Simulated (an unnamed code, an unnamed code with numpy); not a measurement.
# AcClO: Seebeck coefficient, 200 K against p-type doping, fitted and tested on a withheld row

The database entry behind the starting cell is an old determination (1949), so it need not match the best structure at ambient conditions.

System: AcClO, 2 Ac, 2 Cl and 2 O in the cell, space group P4/nmm. Cell as run: a = 4.250, b = 4.250, c = 7.080 Å, angles 90.0, 90.0, 90.0°, 6 atoms. From the study “Carriers in AcClO”.

Method: DFT LDA, scalar-relativistic, plane waves, PAW (unnamed code). Settings shared by all rows: cutoff 590 eV, Gaussian occupations. Semilocal functionals usually give gaps that are too small, and light masses that are too light along with them. Spin–orbit coupling is left out, which can shift and split bands of the heavier elements. The cell is held at the given size, where this functional leaves a pressure of -4.0 GPa; gaps, masses and elastic constants belong to that cell.

Boltzmann transport in rigid bands with a constant relaxation time, without phonon drag. Mean of the diagonal.

The table, with one value held back:

| p-type doping (cm⁻³) | Seebeck coefficient, 200 K (μV/K) |
| --- | --- |
| 1.000e17 | 954.8 |
| 1.000e18 | 756.4 |
| 3.000e18 | 661.8 |
| 1.000e19 | ? |
| 3.000e19 | 463.8 |
| 1.000e20 | 361.2 |
| 3.000e20 | 269.1 |
| 1.000e21 | 171.4 |

Q: Fit the rows given and predict the Seebeck coefficient, 200 K at p-type doping = 1.000e19 cm⁻³.

**Law.** For a non-degenerate semiconductor the Seebeck coefficient moves by (k/e) ln 10 = 198 μV/K for each decade of carriers, a straight line in log10 n. Only rows with |S| over 200 μV/K (a picked bound, near the onset of degeneracy) and past any maximum of |S| are used. In symbols, S = c0 + c1 log10 n, with Seebeck coefficient, 200 K in μV/K.

**Fit.** Least squares on 6 rows: the means are 18.9052 for log10 n and 577.85 for the value; the sums about the means are Sxx = 8.62863 and Sxy = -1703.43. So c1 = Sxy/Sxx = -197.416 and c0 = 577.85 − c1 × 18.9052 = 4310.04.

| p-type doping (cm⁻³) | log10 n | computed | fit | computed − fit |
| --- | --- | --- | --- | --- |
| 1.000e17 | 17 | 954.8 | 953.97 | 0.83 |
| 1.000e18 | 18 | 756.4 | 756.55 | -0.15 |
| 3.000e18 | 18.477 | 661.8 | 662.38 | -0.58 |
| 3.000e19 | 19.477 | 463.8 | 464.97 | -1.17 |
| 1.000e20 | 20 | 361.2 | 361.72 | -0.52 |
| 3.000e20 | 20.477 | 269.1 | 267.55 | 1.55 |

The slope is -197 μV/K a decade, 100 % of the non-degenerate 198.

**Prediction.** At p-type doping = 1.000e19 cm⁻³, log10 n = 19, so the law predicts 559.14 μV/K. The computed value is 558.1 μV/K, 1.04 below the prediction (0.2 % of it). The row lies between fitted rows, so this is an interpolation. The miss is about equal to the rms residual of the fit, 0.92.

Measured cost of this study's runs, whether or not they are used above (unnamed code, LDA, AcClO, 6 atoms, cutoff 590 eV), all on 1 × NVIDIA GB200 (shared by up to 2 runs) with 16 threads of Arm Neoverse V2, shared host:

| run | k-mesh | dense mesh | runs | wall time |
| --- | --- | --- | --- | --- |
| SCF | 4×4×4 | – | 1 | 1.6 s |
| relaxation of atoms | 6×6×4 | – | 1 | 10 s |
| SCF, dense-mesh levels and bands, from a saved state | 6×6×4 | 10×10×6 | 1 | 3.7 s |
| SCF and states at listed k-points, from a saved state | 6×6×4 | – | 3 | 3 to 3.5 s each |

Each time is that of one step. Some steps read the files of earlier runs, which need not all be listed here.

[Hosts, paths, dates, database ids (printed as entryN), source tags and the programs' standing remarks are cut or masked in the printed files.]
